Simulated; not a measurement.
# Sharvin conductance of Ru (P6_3/mmc)

Is Ru (P6_3/mmc) a good ballistic conductor?

Program: an electronic-structure code. Level of theory: plane-wave DFT, PBE, PAW files; ballistic transport by layer matching (Landauer), zero bias. Results are calculated unless marked as measured.

### 1. The starting structure

It takes space group P6_3/mmc (No. 194, hexagonal). Conventional cell: a = 2.706 Å, b = 2.706 Å, c = 4.282 Å, α = 90.00°, β = 90.00°, γ = 120.00°. Nearest to Ru lie 12 Ru at 2.65 to 2.71 Å.

### 2. The bulk crystal

A single point of the primitive cell comes first: the pressure and the density of states show where the cell and the Fermi level stand, and the states by energy give velocity sums over the whole Fermi surface.

File input.yaml:

```yaml
crystal:
  lattice:
    - [2.7058, 0.0, 0.0]
    - [-1.3529, 2.3432915376, 0.0]
    - [0.0, 0.0, 4.2819]
  atoms:
    - { symbol: Ru, position: [0.3333333333, 0.6666666667, 0.25] }
    - { symbol: Ru, position: [0.6666666667, 0.3333333333, 0.75] }
hamiltonian:
  xc: pbe
scf:
  occupations: { method: fermi_dirac, width: 0.1 }
kpoints:
  mp_grid: { grid: [17, 17, 10] }
output:
  states_by_energy: { minimum_broadening: 0.025 }
  dos: { projected: false, e_range: [-8, 6], de: 0.05 }
  forces: true
  stress: true
  write_potential: true
  write_density: true
  volumetric_format: npy
  elf: true
```

Run with:

```
> dft run input.yaml --threads 4 --pin off --max-ram 15360MiB --backend cpu --events-out ev --progress --plain --runs-dir out
```

Numbers of over 12 decimals in the logs are rounded to 6 here.

Output:

```text
Engine: dft, aarch64-unknown-linux-gnu
Pseudopotentials: kind: paw
Pseudopotential: Ru, paw, valence charge 16, recommended cutoff 420 eV (normal), Ru.paw
Functional definition: PBE
  parameter kappa = 0.804
  parameter beta = 0.066725
  exchange = pbe_x(kappa = kappa, mu = beta*pi^2/3)
  correlation = pbe_c(beta = beta)
Crystal: 2 atoms, lattice volume = 27.149 Å³
Basis set: ecut = 420 eV, 537 PW (Γ), exchange–correlation on 40×40×60 points (8 copies of the dense FFT grid, shifted against one another)
Bands: 20, of which v1, the nominal top of the filled ones, is band 16 counted from 1 (15 counted from 0)
Symmetry: 24 space group operations
Space group: P63/mmc (ITA 194), of the structure as read, at distance tolerance 3.0e-5 Å
k-points: 198 of 2890
Non-local potential: Ru, projectors of the file, l = 0: 3, l = 1: 2, l = 2: 2, l = 3: 1
PAW form: soft (Blöchl's): semilocal exchange-correlation on the pseudo side does not see the compensation charge
PAW one-centre angular grid: Ru, 590 points (default); XC on 64 Gauss nodes
Initial density: superposition of atomic densities (neutral atoms: chi_scale 0, normalization atom), corrected by the library's trained network
Initial wavefunctions: pseudopotential atomic-orbital guess
Functional: x = pbe(κ = 0.804, μ = 0.219515), c = pbe(β = 0.066725)
SCF iter   1: F=—  HF=-11757.393677 eV  |F-HF|=—  |Δ(HF+E_count)|=         —  Δρ=6.46e-3  dr2=2.26e-3  ethr=1.77e-3  ⟨swp⟩=5.0  Hψ=36383  notcnv=0  defer=32
automatic band count: the SCF goes on with 24 bands, as 20 were too few: the levels above may hold too much charge
preconditioner: auto → none  [metal: Δε(μ)=0.006 eV  Ē_g=11.512 eV  σ=0.100 eV  W_gap=0.02  n_scr=8 (ndim 8)  ℏωp=28.5 eV  f_vac=0.000  D(μ)=1.81/eV (n_scr^D=22)  sad-step TF]
SCF iter   2: F=—  HF=-11757.395557 eV  |F-HF|=—  |Δ(HF+E_count)|=   1.88e-3  Δρ=3.78e-3  dr2=8.02e-4  ethr=7.07e-6  ⟨swp⟩=2.0  Hψ=8020  notcnv=0  defer=45
SCF iter   3: F=—  HF=-11757.396644 eV  |F-HF|=—  |Δ(HF+E_count)|=   1.09e-3  Δρ=3.09e-4  dr2=1.06e-5  ethr=2.51e-6  ⟨swp⟩=2.1  Hψ=5974  notcnv=0  defer=45
SCF iter   4: F=—  HF=-11757.396607 eV  |F-HF|=—  |Δ(HF+E_count)|=   3.71e-5  Δρ=1.24e-4  dr2=6.24e-7  ethr=3.30e-8  ⟨swp⟩=2.0  Hψ=7765  notcnv=0  defer=45
iter 5 did not close the SCF: its close was put off for the readings that it lacked (scf_convergence_deferred on its scf_iter line)
SCF iter   5: F=-11757.396608 eV  HF=-11757.396608 eV  |F-HF|=1.08e-7  |Δ(HF+E_count)|=   1.13e-6  Δρ=3.62e-5  dr2=4.74e-8  ethr=1.95e-9  ⟨swp⟩=2.9  Hψ=6914  notcnv=0  defer=45
SCF iter   6: F=-11757.396608 eV  HF=-11757.396608 eV  |F-HF|=1.09e-11  |Δ(HF+E_count)|=   1.12e-7  Δρ=1.96e-6  dr2=3.20e-10  ethr=1.48e-10  ⟨swp⟩=7.9  Hψ=26948  notcnv=0
SCF 1 converged in 6 iterations: F = -11757.396608 eV  dr2 = 3.20e-10
  greatest PAW one-centre occupation: 0.998 electrons in one spin orbital (limit 2), on the Ru atom at site 1 (counted from 0), in its partial waves of l = 0
NSCF: frozen V_eff on 8 k-points
SCF converged after 6 iterations
Free energy (F): -11757.396608 eV
Harris-Foulkes:  -11757.396608 eV  (|F-HF|=1.09e-11)
Internal energy: -11757.338678 eV  (E = F + TS)
E sigma→0 (E₀):  -11757.367643 eV
Entropy (-TS):   -0.057930 eV (-28.965 meV/atom)
Fermi energy:    23.540390 eV
--- Per-component energies (eV) ---
  E_band       = -105.957267
  E_kinetic    = 1028.852234
  E_local      = -2515.040889  (includes V_loc(G=0)·N_el)
  E_nonlocal   = 685.904590
  E_hartree    = 808.212582
  E_xc         = -381.443882
  E_vxc        = -478.931774  (∫ρ·V_xc dr)
  E_paw        = -6921.367654  (= ΣΔE_a)
  E_vpaw       = -443.165527  (= ΣTr[D̂ρ^β])
  E_aug_tail   = -0.000389  (compensation charges beyond the density's cutoff)
  E_ewald      = -4462.455271
  E_smearing   = -0.057930  (= −TS)
  E_closure    = 0.000000  (closes the sum)
  Σ components = -11757.396608   (vs F -11757.396608, Δ=0.00e0)
--- Forces (eV/Å), atoms counted from 1 ---
  atom   1  Ru    -0.00000000    -0.00000000     0.00000000
  atom   2  Ru     0.00000000     0.00000000    -0.00000000
  max |Σ_I F_I| component: 0.00e0 eV/Å
--- Stress (GPa, compression-positive) ---
        5.090660       0.000000      -0.000000
        0.000000       5.090660      -0.000000
       -0.000000      -0.000000       4.061713
  P = ⅓ Tr σ = 4.7477 GPa (47.477 kbar)
--- Band table (eV; the first three rows and the last of 198) ---
  k-point 0: bands = [... 12 lower, 21.1044, 21.6093, 21.6093, 22.1364, 22.1364, 24.7117, 24.7117, 24.8193, ... 4 higher]
  k-point 1: bands = [... 12 lower, 21.0483, 21.5426, 21.5426, 22.2934, 22.2934, 24.4402, 24.7186, 24.7186, ... 4 higher]
  k-point 2: bands = [... 12 lower, 20.8989, 21.3688, 21.3688, 22.6704, 22.6704, 23.5192, 24.7095, 24.7095, ... 4 higher]
  k-point 197: bands = [... 12 lower, 20.8016, 20.8016, 22.3720, 22.3720, 24.7811, 24.7811, 31.6404, 31.6404, ... 4 higher]
```

Wall time 3.1 min (4 threads of Arm Neoverse V1, shared host); peak memory 1.5 GiB; 11 min of CPU time.

Numbers from this step:

```yaml
free_energy: -11757.3966 eV
energy_at_zero_smearing: -11757.3676 eV
fermi_energy: 23.54 eV
pressure: 4.748 GPa
```

The density of states has structure finer than the step of the table below, so its rows give means over 0.2 eV, whole bins alone (the curve runs from -8 to 1.35 eV). Peaks (eV: height): -5.35: 3.63, -4.45: 3.89, -3.85: 3.39, -2.80: 4.13, -2.20: 4.10, -1.55: 3.68.

Cut short of the highest computed levels, where the bands run out. Density of states against energy, zero at the Fermi level; means over each step:

```tsv
energy (eV)	density of states (states/eV a cell)
-7.8	0.0452
-7.6	0.0746
-7.4	0.0968
-7.2	0.120
-7.0	0.145
-6.8	0.171
-6.6	0.203
-6.4	0.255
-6.2	0.850
-6.0	1.82
-5.8	2.74
-5.6	3.09
-5.4	3.47
-5.2	2.82
-5.0	2.37
-4.8	1.99
-4.6	2.07
-4.4	3.44
-4.2	2.06
-4.0	2.51
-3.8	3.16
-3.6	2.87
-3.4	1.42
-3.2	1.20
-3.0	3.33
-2.8	3.82
-2.6	2.84
-2.4	2.83
-2.2	3.73
-2.0	2.78
-1.8	3.00
-1.6	3.35
-1.4	3.02
-1.2	2.46
-1.0	1.84
-0.8	1.86
-0.6	1.84
-0.4	1.78
-0.2	1.72
0.0	1.66
0.2	1.63
0.4	1.78
0.6	1.76
0.8	2.30
1.0	2.77
1.2	3.19
```

Valence density in the ac plane at fractional y = 0.333, with atoms of Ru within 0.2 Å of it. It is the smooth field of the valence electrons, not physical close to the nuclei.

Ten even steps from '_' (0.3 e/Å³) to '@' (10.0 e/Å³):
```
____________________________
______________..::--::::..__
____________..--++****==::..
____________::++%%@@%%##==..
__________..--**@@@@@@%%++::
__________..--**@@@@@@%%++::
____________::++%%@@%%##==..
____________..--++****==::..
______________..::--::::..__
____________________________
____________________________
____________________________
____________________________
____________________________
__......____________________
__........__________________
__........__________________
__......____________________
____________________________
____________________________
____________________________
____________________________
```
Columns run along a (2.7 Å), rows up along c (4.3 Å). Atoms in or near the plane, at fractional coordinates: Ru at (0.67, 0.75).

ELF in the ac plane at fractional y = 0.333, with atoms of Ru within 0.2 Å of it. It is the smooth field of the valence electrons, not physical close to the nuclei.

Values, 22 rows by 14 columns:
```
0.27 0.29 0.30 0.30 0.28 0.26 0.24 0.27 0.32 0.35 0.34 0.30 0.26 0.24
0.23 0.27 0.30 0.29 0.25 0.24 0.32 0.45 0.55 0.58 0.58 0.52 0.40 0.28
0.25 0.24 0.29 0.28 0.23 0.29 0.46 0.62 0.67 0.67 0.67 0.66 0.58 0.40
0.31 0.24 0.29 0.28 0.24 0.37 0.58 0.67 0.63 0.53 0.56 0.65 0.66 0.51
0.35 0.25 0.29 0.28 0.26 0.42 0.62 0.66 0.49 0.27 0.32 0.57 0.67 0.56
0.35 0.25 0.29 0.28 0.26 0.42 0.62 0.66 0.49 0.27 0.32 0.57 0.67 0.56
0.31 0.24 0.29 0.28 0.24 0.37 0.58 0.67 0.63 0.53 0.56 0.65 0.66 0.51
0.25 0.24 0.29 0.28 0.23 0.29 0.46 0.62 0.67 0.67 0.67 0.66 0.58 0.40
0.23 0.27 0.30 0.29 0.25 0.24 0.32 0.45 0.55 0.58 0.58 0.52 0.40 0.28
0.27 0.29 0.30 0.30 0.28 0.26 0.24 0.27 0.32 0.35 0.34 0.30 0.26 0.24
0.30 0.27 0.25 0.26 0.28 0.30 0.28 0.25 0.23 0.22 0.22 0.23 0.26 0.29
0.27 0.23 0.21 0.21 0.24 0.28 0.31 0.30 0.28 0.26 0.27 0.29 0.31 0.30
0.23 0.22 0.22 0.23 0.23 0.25 0.28 0.31 0.32 0.32 0.32 0.32 0.30 0.26
0.25 0.29 0.32 0.32 0.29 0.26 0.25 0.28 0.31 0.33 0.33 0.30 0.26 0.24
0.31 0.38 0.43 0.42 0.37 0.30 0.25 0.25 0.28 0.31 0.31 0.28 0.24 0.24
0.35 0.44 0.49 0.48 0.43 0.33 0.25 0.24 0.27 0.29 0.29 0.26 0.23 0.25
0.35 0.44 0.49 0.48 0.43 0.33 0.25 0.24 0.26 0.29 0.29 0.26 0.23 0.25
0.31 0.38 0.43 0.42 0.37 0.30 0.25 0.25 0.28 0.31 0.31 0.28 0.24 0.24
0.25 0.29 0.32 0.32 0.29 0.26 0.25 0.28 0.31 0.33 0.33 0.31 0.26 0.24
0.23 0.22 0.22 0.23 0.23 0.25 0.28 0.31 0.32 0.32 0.32 0.32 0.30 0.26
0.27 0.23 0.21 0.21 0.24 0.28 0.31 0.30 0.28 0.26 0.27 0.29 0.31 0.30
0.30 0.27 0.25 0.26 0.28 0.30 0.28 0.25 0.23 0.22 0.22 0.23 0.26 0.29
```
Columns run along a (2.7 Å), rows up along c (4.3 Å). Atoms in or near the plane, at fractional coordinates: Ru at (0.67, 0.75).

Electrostatic potential energy in the ac plane at fractional y = 0.333, with atoms of Ru within 0.2 Å of it. With pseudopotentials it is smooth inside the atoms' cores, unlike the true potential.

Ten even steps from '_' (-80 eV) to '@' (24 eV):
```
@@@@@@@@@@@@@@%%%%##%%%%@@@@
@@@@@@@@@@@@%%##++++++**##%%
@@@@@@@@@@%%**==::::::--++##
%%@@@@@@@@##++::______..--**
%%@@@@@@@@##==..________::++
%%@@@@@@@@##==..________::++
%%@@@@@@@@##++::______..--**
@@@@@@@@@@%%**==::::::--++##
@@@@@@@@@@@@%%##++++++**##%%
@@@@@@@@@@@@@@%%%%##%%%%@@@@
@@@@@@@@@@@@@@@@@@@@@@@@@@@@
@@@@@@@@@@@@@@@@@@@@@@@@@@@@
@@@@@@@@@@@@@@@@@@@@@@@@@@@@
@@%%%%%%%%@@@@@@@@@@@@@@@@@@
%%########%%@@@@@@@@@@@@@@@@
%%##****##%%@@@@@@@@@@@@@@@@
%%##****##%%@@@@@@@@@@@@@@@@
%%########%%@@@@@@@@@@@@@@@@
@@%%%%%%%%@@@@@@@@@@@@@@@@@@
@@@@@@@@@@@@@@@@@@@@@@@@@@@@
@@@@@@@@@@@@@@@@@@@@@@@@@@@@
@@@@@@@@@@@@@@@@@@@@@@@@@@@@
```
Columns run along a (2.7 Å; values clipped at the 3rd and 97th percentile), rows up along c (4.3 Å). Atoms in or near the plane, at fractional coordinates: Ru at (0.67, 0.75).

The pressure of 4.7 GPa shows that this functional would expand the cell, by an amount that the stiffness sets; the lattice is kept as given.

### 3. Current along the normal of (001)

The cell is set up so that its first two vectors span the (001) plane. A perfect crystal passes every channel, so the count of right-moving states at the Fermi level is the result. The mesh across the current, 36×36, is finer than the density's, because channels open and close sharply across the zone. Energies from -0.27 to 0.27 eV in steps of 0.036 eV cover the slope of the Fermi function at 300 K, so the program can form a conductance.

File input.yaml:

```yaml
crystal:
  lattice:
    - [2.7058, 0.0, 0.0]
    - [-1.3529, 2.3432915376, 0.0]
    - [0.0, 0.0, 4.2819]
  atoms:
    - { symbol: Ru, position: [0.6666666667, 0.3333333333, 0.25] }
    - { symbol: Ru, position: [0.3333333333, 0.6666666667, 0.75] }
hamiltonian:
  xc: pbe
scf:
  occupations: { method: fermi_dirac, width: 0.1 }
kpoints:
  mp_grid: { grid: [17, 17, 9] }
output:
  transmission:
    leads: [[0, 0]]
    kmesh: [36, 36]
    e_range: [-0.27, 0.27]
    de: 0.036
```

Output:

```text
[...]
Crystal: 2 atoms, lattice volume = 27.149 Å³
Basis set: ecut = 420 eV, 537 PW (Γ)
Bands: 20, of which v1, the nominal top of the filled ones, is band 16 counted from 1 (15 counted from 0)
Symmetry: 24 space group operations
[...]
k-points: 165 of 2601
[...]
SCF iter   1: F=—  HF=-11757.394325 eV  |F-HF|=—  |Δ(HF+E_count)|=         —  Δρ=6.47e-3  dr2=2.27e-3  ethr=1.77e-3  ⟨swp⟩=5.0  Hψ=30576  notcnv=0  defer=23
[...]
SCF iter   6: F=-11757.397283 eV  HF=-11757.397283 eV  |F-HF|=3.82e-11  |Δ(HF+E_count)|=   1.15e-7  Δρ=1.87e-6  dr2=2.83e-10  ethr=1.53e-10  ⟨swp⟩=3.8  Hψ=13199  notcnv=0
SCF 1 converged in 6 iterations: F = -11757.397283 eV  dr2 = 2.83e-10
[...]
transmission: 104 of 1016 steps passed
transmission: 208 of 1016 steps passed
[...]
transmission: 1016 of 1016 steps passed
SCF converged after 6 iterations
Free energy (F): -11757.397283 eV
[...]
Internal energy: -11757.340783 eV  (E = F + TS)
E sigma→0 (E₀):  -11757.369033 eV
Entropy (-TS):   -0.056499 eV (-28.250 meV/atom)
Fermi energy:    23.538490 eV
[...]
--- Band table (eV; the first three rows and the last of 165) ---
  k-point 0: bands = [... 12 lower, 21.1044, 21.6092, 21.6092, 22.1363, 22.1363, 24.7116, 24.7116, 24.8193, ... 4 higher]
  k-point 1: bands = [... 12 lower, 21.0356, 21.5275, 21.5275, 22.3272, 22.3272, 24.3577, 24.7193, 24.7193, ... 4 higher]
  k-point 2: bands = [... 12 lower, 20.8582, 21.3211, 21.3211, 22.7703, 22.7703, 23.2794, 24.6990, 24.6990, ... 4 higher]
  k-point 164: bands = [... 12 lower, 20.7747, 20.8361, 22.2797, 22.5392, 24.7292, 24.8241, 31.5696, 31.6022, ... 4 higher]
--- Transmission ---
  basis      : 55 plane waves across, 8 finite elements along
  points     : 127, standing for a mesh of 36 x 36
  filling    : by the input's occupations and mesh, since the crystals that have channels conduct as metals do. If one of these is a semiconductor, that mesh has misplaced its level
  energies   : 16 from -0.270000 to 0.270000 eV about the Fermi level, 0.036000 eV apart; the leads are filled to 0.000000 eV, and channels, transmission and decay are at 0.018000 eV
  crystal 0  : Ru2, at the sites [0, 0], period 4.2819 Å: whole cells are its period
    offset         : up to 0.0000 Å between an atom of the period and one for which it stands
    filled         : 3.2 meV over the level at which it is neutral
    channels       : 1.353395e0 a spin
    conductance    : 1.6515e15 S/m² at 300 K; may be off by some 0.0 % by where its bands' edges are placed, 3.5 % from the k-mesh, 0.1 % from the distance to neutral
    slowest decay  : 0.0448 /Å at (0.3056, 0.0000)
```

The job ended after 34 s (4 threads; peak memory 0.36 GiB).

This step gave:

```
free energy                                : -11757.3973 eV
energy at zero smearing                    : -11757.3690 eV
cell area                                  : 6.340 Å²
ballistic conductance of the lead          : 1.65e15 S/m²
estimated errors of the lead's conductance : 0, 3.5, 0.1 % (band edges, k-mesh, distance from neutral)
lead conductance per cell                  : 1.351 G₀
```

Per spin. Table of open channels, zone mean, lead by energy, zero at the Fermi level:

```tsv
energy (eV)	open channels, zone mean, lead
-0.270	1.42
-0.234	1.41
-0.198	1.43
-0.162	1.49
-0.126	1.44
-0.090	1.38
-0.054	1.39
-0.018	1.35
0.018	1.35
0.054	1.33
0.090	1.33
0.126	1.40
0.162	1.37
0.198	1.36
0.234	1.34
0.270	1.38
```

Open channels over k1 and k2. At -0.0180 eV from the Fermi level (the log's summary may quote the solved energy on the other side of it).

Ten even steps from '0' (0.00) to '9' (3.00), each cell a mean:
```
999953332002233399999933333333333379
489994330000002349999433333333333334
336696330000000136696333333333333333
333333323333333333233333333333333333
320000325555555555433100022333333333
300000336666666666664310000133333333
320000336666666666666642000023333333
332000336666666666666665320003333333
333310336666666666666666643103333366
888442336666666699976666666423348899
999993316666666699998666666651359999
999997333566666668999666666663337799
488443330246666666777666666663302344
333333330013466666666666666663300133
333333331000235666666666666663300003
333333333000002466666666666663300000
333333333311000134666666666663300001
333333333333222233133333333331322223
333333333333333337333111111113337333
333333333333333399993310000003379996
884333333333333899998332000003338999
999333333333333599999333332233333599
```
Columns: k1 (b1) from -0.5 to 0.472; rows upwards: k2 (b2) from -0.5 to 0.472.

K parallel (0, 0); listed up to 1.5 Å⁻¹. Im kz of the slowest decaying states against energy, zero at the Fermi level:

```tsv
energy (eV)	decay 1 (Å⁻¹)	decay 2 (Å⁻¹)	decay 3 (Å⁻¹)
-0.270	0.483	0.713	-
-0.234	0.484	0.718	-
-0.198	0.485	0.722	-
-0.162	0.485	0.726	-
-0.126	0.485	0.730	-
-0.090	0.485	0.735	-
-0.054	0.485	0.739	1.50
-0.018	0.485	0.743	1.49
0.018	0.484	0.747	1.49
0.054	0.484	0.751	1.49
0.090	0.483	0.755	1.48
0.126	0.482	0.759	1.48
0.162	0.481	0.763	1.48
0.198	0.479	0.767	1.47
0.234	0.478	0.771	1.47
0.270	0.476	0.775	1.47
```

The program's largest error estimate for it is 3.5 %, from the k-mesh.

By hand: G/A = G0 N/A = 7.748×10⁻⁵ S × 1.351 / 6.340×10⁻²⁰ m² = 1.65×10¹⁵ S/m², with N the thermal mean of the channels per spin.

[end of part 1 of 3]

[Logs are printed without paths, hosts, clocks, repeated set-up lines and the standing remarks that a program may print on its own settings, such as how far it seeks lower states.]

[Hosts, paths, dates, database ids (printed as entryN), source tags and the programs' standing remarks are cut or masked in the printed files.]
